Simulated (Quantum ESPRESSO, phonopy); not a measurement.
# Grüneisen parameters and expansion of CaF2 (Fm-3m), part 3 of 3

Which modes of CaF2 drive its thermal expansion?

What experiment has found for this phase:
- heat capacity C_P per formula unit 68.7 J/mol/K near room temperature (given in “High-Throughput Prediction of Finite-Temperature Properties using the Quasi-Harmonic Approximation”, 2016, arXiv:1603.06924)

Quantum ESPRESSO 7.5; DFT LDA, scalar-relativistic, plane waves, GBRV ultrasoft pseudopotentials.

So far. Step 28 (Lattice dynamics at this volume, V/V0 1.05): The time given is that of the 2 pw.x runs on displaced cells behind this step.

## Step 29: Mode Grüneisen parameters (continued)

Table of mean mode Grueneisen parameter by wavenumber:

| wavenumber (cm⁻¹) | mean mode Grueneisen parameter |
| --- | --- |
| 8 | - |
| 24 | 0.773 |
| 40 | 1.57 |
| 57 | 1.11 |
| 73 | 1.17 |
| 89 | 1.32 |
| 105 | 0.995 |
| 122 | 1.13 |
| 138 | 1.03 |
| 154 | 0.966 |
| 170 | 1.53 |
| 186 | 1.9 |
| 202 | 1.91 |
| 219 | 2.06 |
| 235 | 1.95 |
| 251 | 1.95 |
| 267 | 2.04 |
| 283 | 2.04 |
| 300 | 2.03 |
| 316 | 1.97 |
| 332 | 1.84 |
| 348 | 1.71 |
| 364 | 1.49 |
| 381 | 1.36 |
| 397 | 1.25 |
| 413 | 1.22 |
| 429 | 1.19 |
| 445 | 1.17 |
| 462 | 1.16 |
| 478 | 1.16 |

Volume series, by row:

| V/V0 | V (Å³/atom) | pressure (GPa) | E - E0 (meV/atom) | gap (eV) | zero-point energy (meV/atom) | lowest on the path (cm⁻¹) | highest at Gamma without the LO-TO term (cm⁻¹) |
| --- | --- | --- | --- | --- | --- | --- | --- |
| 0.97 | 12.21 | 3.308 | 3.928 | 7.546 | 52.9 | 0 | 356.4 |
| 0.985 | 12.4 | 1.58 | 0.976 | 7.45 | 51.55 | 0 | 347.7 |
| 1 | 12.59 | -0.009 | 0 | 7.356 | 50.22 | 0 | 339.2 |
| 1.015 | 12.78 | -1.471 | 0.848 | 7.264 | 48.93 | 0 | 331 |
| 1.03 | 12.97 | -2.816 | 3.315 | 7.175 | 47.65 | 0 | 323 |
| 1.05 | 13.22 | -4.443 | 8.949 | 7.06 | 46 | 0 | 312.7 |

Optical frequency at Gamma without the LO-TO term against V/V0:

| V/V0 | mode 4 (cm⁻¹) | mode 7 (cm⁻¹) |
| --- | --- | --- |
| 0.9700 | 301 | 356 |
| 0.9850 | 290 | 348 |
| 1.0000 | 279 | 339 |
| 1.0150 | 268 | 331 |
| 1.0300 | 258 | 323 |
| 1.0500 | 244 | 313 |

Grüneisen at points, by row:

| point | branch | frequency (cm⁻¹) | mode Grüneisen parameter |
| --- | --- | --- | --- |
| Γ | 4 | 278.9 | 2.57 |
| Γ | 6 | 339.2 | 1.64 |
| Γ | 9 | 487.4 | 1.15 |
| X | 1 | 159.6 | 3.51 |
| X | 2 | 198.2 | 1.07 |
| X | 4 | 202.1 | 2.71 |
| X | 6 | 334.8 | 1.23 |
| X | 7 | 350.8 | 1.96 |
| X | 9 | 405.3 | 1.28 |
| U | 1 | 174.4 | 3.12 |
| U | 2 | 189.1 | 0.96 |
| U | 3 | 223.6 | 2.38 |
| U | 4 | 230.8 | 1.9 |
| U | 5 | 250.7 | 1.45 |
| U | 6 | 303.3 | 1.6 |
| U | 7 | 340.9 | 2.07 |
| U | 8 | 345.9 | 1.61 |
| U | 9 | 388.7 | 1.37 |
| K | 1 | 174.4 | 3.12 |
| K | 2 | 189.1 | 0.96 |
| K | 3 | 223.6 | 2.38 |
| K | 4 | 230.8 | 1.9 |
| K | 5 | 250.7 | 1.45 |
| K | 6 | 303.3 | 1.6 |
| K | 7 | 340.9 | 2.07 |
| K | 8 | 345.9 | 1.61 |
| K | 9 | 388.7 | 1.37 |
| L | 1 | 146.3 | 0.49 |
| L | 3 | 276.2 | 2.71 |
| L | 4 | 294.1 | 1.82 |
| L | 6 | 302.5 | 2.47 |
| L | 8 | 349.7 | 1.4 |
| L | 9 | 354.5 | 0.6 |
| W | 1 | 179.8 | 3.1 |
| W | 2 | 191 | 2.8 |
| W | 3 | 213.7 | 1.5 |
| W | 4 | 259.3 | 0.69 |
| W | 6 | 300.2 | 2.44 |
| W | 8 | 374.2 | 1.65 |
| W | 9 | 376.2 | 1.37 |

## Step 30: Quasi-harmonic fit by phonopy

Numbers from this step:

```yaml
volume_expansion_coefficient_at_300_k: 56.24 1e-6/K
isothermal_bulk_modulus_at_300_k: 90.76 GPa
c_p_at_300_k: 22.43 J/mol-atom/K
grueneisen_parameter_at_300_k: 1.816
```

The energy (each curve on its own zero) by volume; values in meV/atom:

| volume (Å³/atom) | static | F at 0 K | F at 300 K | F at 900 K |
| --- | --- | --- | --- | --- |
| 12.213 | 3.93 | 7.29 | 9.83 | 19.6 |
| 12.402 | 0.98 | 2.98 | 4.59 | 10.7 |
| 12.590 | 0 | 0.68 | 1.31 | 3.58 |
| 12.779 | 0.85 | 0.23 | -0.15 | -1.76 |
| 12.968 | 3.32 | 1.42 | -0.03 | -5.61 |
| 13.220 | 8.95 | 5.41 | 2.46 | -8.48 |

Phonopy-qha, vinet fit of F(V) at each temperature; no electronic free energy. Qha vinet, by row:

| T (K) | fitted volume (Å³/atom) | alpha_V (1e-6/K) | B_T (GPa) | C_P (J/mol-atom/K) | Grueneisen |
| --- | --- | --- | --- | --- | --- |
| 75 | 12.74 | 12.73 | 97.54 | 5.442 | 1.725 |
| 100 | 12.74 | 21.75 | 97.08 | 9.228 | 1.744 |
| 125 | 12.75 | 29.86 | 96.47 | 12.54 | 1.766 |
| 150 | 12.76 | 36.46 | 95.76 | 15.18 | 1.78 |
| 175 | 12.78 | 41.67 | 95 | 17.22 | 1.789 |
| 200 | 12.79 | 45.8 | 94.2 | 18.8 | 1.796 |
| 225 | 12.8 | 49.14 | 93.36 | 20.03 | 1.802 |
| 250 | 12.82 | 51.89 | 92.51 | 21 | 1.807 |
| 275 | 12.84 | 54.22 | 91.64 | 21.79 | 1.812 |
| 300 | 12.86 | 56.24 | 90.76 | 22.43 | 1.816 |
| 325 | 12.87 | 58.02 | 89.87 | 22.97 | 1.821 |
| 350 | 12.89 | 59.64 | 88.97 | 23.43 | 1.827 |
| 375 | 12.91 | 61.13 | 88.06 | 23.82 | 1.832 |
| 400 | 12.93 | 62.53 | 87.15 | 24.17 | 1.837 |
| 425 | 12.95 | 63.86 | 86.23 | 24.48 | 1.843 |
| 450 | 12.97 | 65.14 | 85.3 | 24.77 | 1.848 |
| 475 | 12.99 | 66.38 | 84.36 | 25.02 | 1.854 |
| 500 | 13.02 | 67.6 | 83.42 | 25.27 | 1.86 |
| 525 | 13.04 | 68.8 | 82.47 | 25.49 | 1.866 |
| 550 | 13.06 | 70 | 81.52 | 25.71 | 1.872 |
| 575 | 13.08 | 71.2 | 80.56 | 25.92 | 1.879 |

The volume expansion coefficient, phonopy-qha, Vinet by temperature:

| temperature (K) | volume expansion coefficient, phonopy-qha, Vinet (1e-6/K) |
| --- | --- |
| 75 | 12.7 |
| 100 | 21.8 |
| 125 | 29.9 |
| 150 | 36.5 |
| 175 | 41.7 |
| 200 | 45.8 |
| 225 | 49.1 |
| 250 | 51.9 |
| 275 | 54.2 |
| 300 | 56.2 |
| 325 | 58.0 |
| 350 | 59.6 |
| 375 | 61.1 |
| 400 | 62.5 |
| 425 | 63.9 |
| 450 | 65.1 |
| 475 | 66.4 |
| 500 | 67.6 |
| 525 | 68.8 |
| 550 | 70 |
| 575 | 71.2 |

The fit gives a volume expansion of 56.2 × 10⁻⁶/K at 300 K.

## Step 31: Outcome

| Item | Value |
| --- | --- |
| volume expansion coefficient at 300 K | 56.24 1e-6/K |
| isothermal bulk modulus at 300 K | 90.76 GPa |
| C_P at 300 K | 22.43 J/mol-atom/K |
| Grüneisen parameter at 300 K | 1.816 |
| mean mode Grüneisen parameter at 300 K | 1.73 |

Near room temperature CaF2 expands by 56.2 × 10⁻⁶/K in volume by LDA, with C_P = 22.4 J/(mol K) per mole of atoms and B_T = 90.8 GPa. The q-mesh is coarse, and the expansion can converge slowly with it. The table stops at 575 K because beyond it the fitted volume comes within 1 % of the largest computed cell, where the fit loses its support. C_P at room temperature is 90 % of the classical 3R an atom, so the stiffest modes are still partly frozen out. A measured heat capacity per formula unit near room temperature is 68.7 J/mol/K (arXiv:1603.06924); the calculated 67.3 J/mol/K differs by -2 %. The heat-capacity-weighted Grüneisen parameter goes from 1.45 at 50 K to 1.73 at 800 K. Weighting γ by the density of states and each mode's heat capacity at 300 K, modes below 160 cm⁻¹ give about 7 % of the sum of γC that drives the expansion, those up to 330 cm⁻¹ 72 % and the rest 22 %. Among the labelled points γ is largest for branch 1 at X (160 cm⁻¹, 3.5) and smallest for branch 1 at L (146 cm⁻¹, 0.49). The supercell is small: only its own wavevectors are exact, and branches between them are interpolated and can be misplaced.

Wall times in the study that this comes from, which may hold more runs than are used here (LDA, CaF2, cutoff 45 Ry), on shared hosts:

| program | run | atoms | k-mesh | supercell | hardware | runs | wall time |
| --- | --- | --- | --- | --- | --- | --- | --- |
| Quantum ESPRESSO's pw.x | SCF | 3 | 6×6×6 | – | 8 MPI ranks of Intel Xeon at 2.70GHz | 1 | 3.4 s |
| Quantum ESPRESSO's pw.x | cell relaxation | 3 | 8×8×8 | – | 8 MPI ranks of Intel Xeon at 2.70GHz | 1 | 16 s |
| Quantum ESPRESSO's pw.x | SCF | 3 | 8×8×8 | – | 8 MPI ranks of Intel Xeon at 2.70GHz | 6 | 3.7 to 5.5 s each |
| Quantum ESPRESSO's ph.x | phonons by linear response | 3 | 8×8×8 | – | 8 MPI ranks of Intel Xeon at 2.70GHz | 6 | 41 to 71 s each |
| Quantum ESPRESSO's pw.x | SCF | 24 in the unit cell | 3×3×3 | 2×2×2 | 4 MPI ranks of Intel Xeon at 2.70GHz | 7 | 99 s to 3.7 min each |

Each time is that of one step. Some steps read the files of earlier runs, which need not all be listed here.

[Logs are printed without paths, hosts, clocks, repeated set-up lines and the standing remarks that a program may print on its own settings, such as how far it seeks lower states.]

[Hosts, paths, dates, database ids (printed as entryN), source tags and the programs' standing remarks are cut or masked in the printed files.]

[A step with changed settings may run another functional than the one named; its input shows which.]

[Of the runs on displaced cells, only some may be shown.]
